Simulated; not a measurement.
# Bands by layer and vacuum level of monolayer GeSe, strain -1 %, part 3 of 3

How far below the vacuum do the levels of monolayer GeSe, strain -1 % lie, and where along the normal do they sit?

DFT, PBEsol, plane-wave PAW, scalar-relativistic; PAW set soft_1.

So far, gap on the k-mesh (eV): step 2 (relaxation) 1.16.

## 3. Layer-resolved bands, DOS and potential (continued)

The intensity has structure finer than the step of the table below, so its rows give means over 2 eV, whole bins alone (the curve runs from -26.4 to 1.41 eV). Peaks (eV: height): Ge K-beta valence -13.2: 25.3, -3.3: 100.0; Ge K-beta valence, E along x -13.1: 26.5, -3.3: 101; Ge K-beta valence, E along y -13.3: 26.0, -3.5: 96.3; Ge K-beta valence, E along z -13.1: 23.5, -3.3: 103; Ge L3-N1 -8.0: 99.9, -1.0: 28.7.

Shapes are the site's partial DOS without matrix elements, which overweights lines from ligand s bands. Table of intensity by emission energy less the core level's binding energy, zero at the valence-band maximum; means over each step; 7 of 10 lines; values in % of the unpolarised maximum:

```csv
emission energy less the core level's binding energy (eV),Ge K-beta valence,"Ge K-beta valence, E along x","Ge K-beta valence, E along y","Ge K-beta valence, E along z",Ge L3-N1,Se K-beta valence,"Se K-beta valence, E along x"
-24,0.818,0.820,0.854,0.780,0.243,0.834,0.825
-22,1.06,1.06,1.11,1.01,0.327,0.884,0.877
-20,1.52,1.52,1.60,1.45,0.479,1.08,1.07
-18,2.57,2.57,2.71,2.43,0.817,1.44,1.43
-16,6.10,6.03,6.50,5.78,2.25,2.14,2.11
-14,19.3,19.6,20.5,17.9,10.5,3.56,3.53
-12,16.5,17.7,16.2,15.6,6.35,5.24,5.31
-10,8.72,9.05,9.24,7.87,12.8,11.2,11.6
-8,13.6,14.2,15.3,11.4,73.5,25.7,26.6
-6,32.5,36.2,36.3,24.9,21.7,35.5,36.1
-4,86.8,89.7,87.4,83.2,10.8,78.9,76.5
-2,87.9,78.5,88.9,96.1,18.3,92.0,89.8
0,42.1,30.2,47.6,48.5,14.3,45.9,43.4
```

Sums over each group's atoms; left-over states aren't shared out by site. Site centres, by row:

```csv
group,element,shell,occupied states,centre of occupied part (eV),centre up to the window's top (eV)
layer 1,Ge,4s,1.861,-6.893,-6.379
layer 1,Ge,4p,1.992,-4.345,0.01758
layer 1,Ge,3d,9.998,-24.49,-24.48
layer 1,Se,4s,1.793,-12.15,-10.86
layer 1,Se,4p,4.269,-3.333,-1.966
layer 2,Se,4s,1.793,-12.15,-10.86
layer 2,Se,4p,4.269,-3.333,-1.966
layer 2,Ge,4s,1.861,-6.893,-6.379
layer 2,Ge,4p,1.992,-4.345,0.01758
layer 2,Ge,3d,9.998,-24.49,-24.48
```

Window up to 4.6 eV. Shell moments, by row:

```csv
element,shell,occupied states an atom,centre of occupied part (eV),rms width of occupied part (eV),centre up to the window's top (eV),rms width up to the window's top (eV)
Ge,4s,1.861,-6.893,3.461,-6.379,4.007
Ge,4p,1.992,-4.345,3.846,0.01758,4.331
Ge,3d,9.998,-24.49,0.5324,-24.48,0.6092
Se,4s,1.793,-12.15,2.82,-10.86,4.934
Se,4p,4.269,-3.333,2.368,-1.966,3.404
```

The spectra weight each projected shell by its atomic cross section (Dirac–Hartree–Slater) and angular factor, for unpolarised light with the analyser at 54.7° from the beam. Broadening, on top of any smearing of the DOS itself: a Gaussian of 0.45 eV and a Lorentzian of 0.05 eV plus 0.03 times the binding energy (full widths), Fermi edge at 20 K. Each atom is damped by exp[−depth/(λ cos θ)], θ = 75° from the normal, λ from the universal curve. Curves are cut 10 eV under the photon energy, above any shell that the free atom's threshold puts out of reach, or at the lower edge of the window: 11.2 eV at 21.2 eV, 26.4 eV at 60 eV, 26.4 eV at 150 eV, 26.4 eV at 1486.7 eV and 26.4 eV at 9251.7 eV. Dipole terms alone, which is rough above 3 keV; no background, satellites or final-state effects.

Share of each shell in the spectrum's area (%), by photon energy:

```csv
shell,21.2 eV,60 eV,150 eV,1486.7 eV,9251.7 eV
Ge 4s,0.0,2.8,0.8,5.4,25.6
Ge 4p,12.6,0.9,0.4,2.8,4.0
Ge 3d,0.0,89.0,96.2,72.9,14.4
Se 4s,0.0,3.4,1.2,7.5,37.8
Se 4p,87.4,4.0,1.5,11.4,18.3
```

Regions along c: top from 10.2 to 14.2 Å, middle from 8.3 to 9.5 Å. The top region's edge passes close to a layer, so the weights are only a guide.

States with weight above 0.08 nearest the zero at X of the zone, within the window kept, -7.5 to 4.9 eV (levels that the program groups as degenerate share a row):

```csv
E (eV),"weight, total","weight, top","weight, middle"
-3.05,2.00,0.50,0.55
-2.43,2.00,0.48,0.35
-1.04,2.00,0.51,0.38
1.23,2.00,0.53,0.22
1.74,2.00,0.49,0.27
3.03,2.00,0.61,0.28
```

States with weight above 0.08 nearest the zero at Γ of the zone, within the window kept, -7.5 to 4.9 eV (levels that the program groups as degenerate share a row):

```csv
E (eV),"weight, total","weight, top","weight, middle"
-4.15,1.00,0.32,0.18
-3.88,1.00,0.20,0.21
-3.03,1.00,0.20,0.19
-2.14,1.00,0.29,0.06
-1.64,1.00,0.27,0.06
-0.73,1.00,0.32,0.17
1.50,1.00,0.33,0.19
2.74,1.00,0.19,0.24
3.60,1.00,0.24,0.15
4.11,1.00,0.28,0.02
```

States with weight above 0.08 nearest the zero at Y of the zone, within the window kept, -7.5 to 4.9 eV (levels that the program groups as degenerate share a row):

```csv
E (eV),"weight, total","weight, top","weight, middle"
-2.93,2.00,0.60,0.54
-1.85,2.00,0.45,0.28
-0.22,2.00,0.43,0.44
1.83,2.00,0.56,0.17
2.66,2.00,0.48,0.27
2.81,2.00,0.62,0.28
```

States with weight above 0.08 nearest the zero at S of the zone, within the window kept, -7.5 to 4.9 eV (levels that the program groups as degenerate share a row):

```csv
E (eV),"weight, total","weight, top","weight, middle"
-5.11,2.00,0.42,0.43
-3.96,2.00,0.54,0.22
-1.83,2.00,0.66,0.39
3.13,2.00,0.58,0.44
```

The largest force component on a free atom is 0.032 eV/Å, a little over the usual target of 0.03 eV/Å.

## 4. Summary of results

```
ionisation potential          : 4.29 eV
electron affinity (Kohn–Sham) : 3.63 eV
```

In words: The valence top of monolayer GeSe, strain -1 % lies 4.29 eV below the vacuum and the lowest empty level 3.63 eV. The gap on the path is indirect, from a point between Γ and Y to a point between X and Γ. At 21.2 eV the valence spectrum has its highest listed peaks within 10.8 eV at 0.9 eV (Se 4p), 2.3 eV (Se 4p), 2.9 eV (Se 4p), 3.7 eV (Se 4p) and 8.1 eV (Se 4p). At 1486.7 eV the valence spectrum has its highest listed peaks within 13 eV at 2.3 eV (Se 4p), 2.9 eV (Se 4p), 3.7 eV (Se 4p), 8.1 eV (Ge 4s) and 13.0 eV (Se 4s), and the deeper Ge 3d line at 24.5 eV is higher still (without the spin–orbit splitting that a measurement shows). The shell named is the one with most of the intensity, cross sections included, not always the one with most states there. In the main run, from 1486.7 eV towards hard X-rays the Se 4s share grows by 30 points, as its cross section falls more slowly with photon energy than those of the shells it gains on. The strain counts from the parent's lattice, not from this functional's own. Where the k-mesh misses a band edge that the path finds, ionisation potential and affinity are moved to the path's edges (step: bands). Semilocal functionals put filled localised shells such as Ge 3d too near the top of the filled states. The affinity uses the Kohn–Sham gap, which is too small, so the true affinity is lower and the true ionisation potential usually higher.

Measured cost of the runs behind these results (GeSe, 4 atoms, cutoff 420 eV), all on 4 threads of Arm Neoverse V2, shared host:

| run | level | k-mesh | wall time |
| --- | --- | --- | --- |
| relaxation of atoms | PBEsol+D3(BJ) | 6×6×1 | 15 s |
| SCF, states at listed k-points and DOS | PBEsol | 8×6×1 | 15 s |

[Logs are printed without paths, hosts, clocks, repeated set-up lines and the standing remarks that a program may print on its own settings, such as how far it seeks lower states.]

[Hosts, paths, dates, database ids (printed as entryN), source tags and the programs' standing remarks are cut or masked in the printed files.]

[Maps of the electrostatic potential energy from the program leave out the sawtooth potential of an applied field or a dipole correction, so their vacuum need not be flat; work functions include it.]
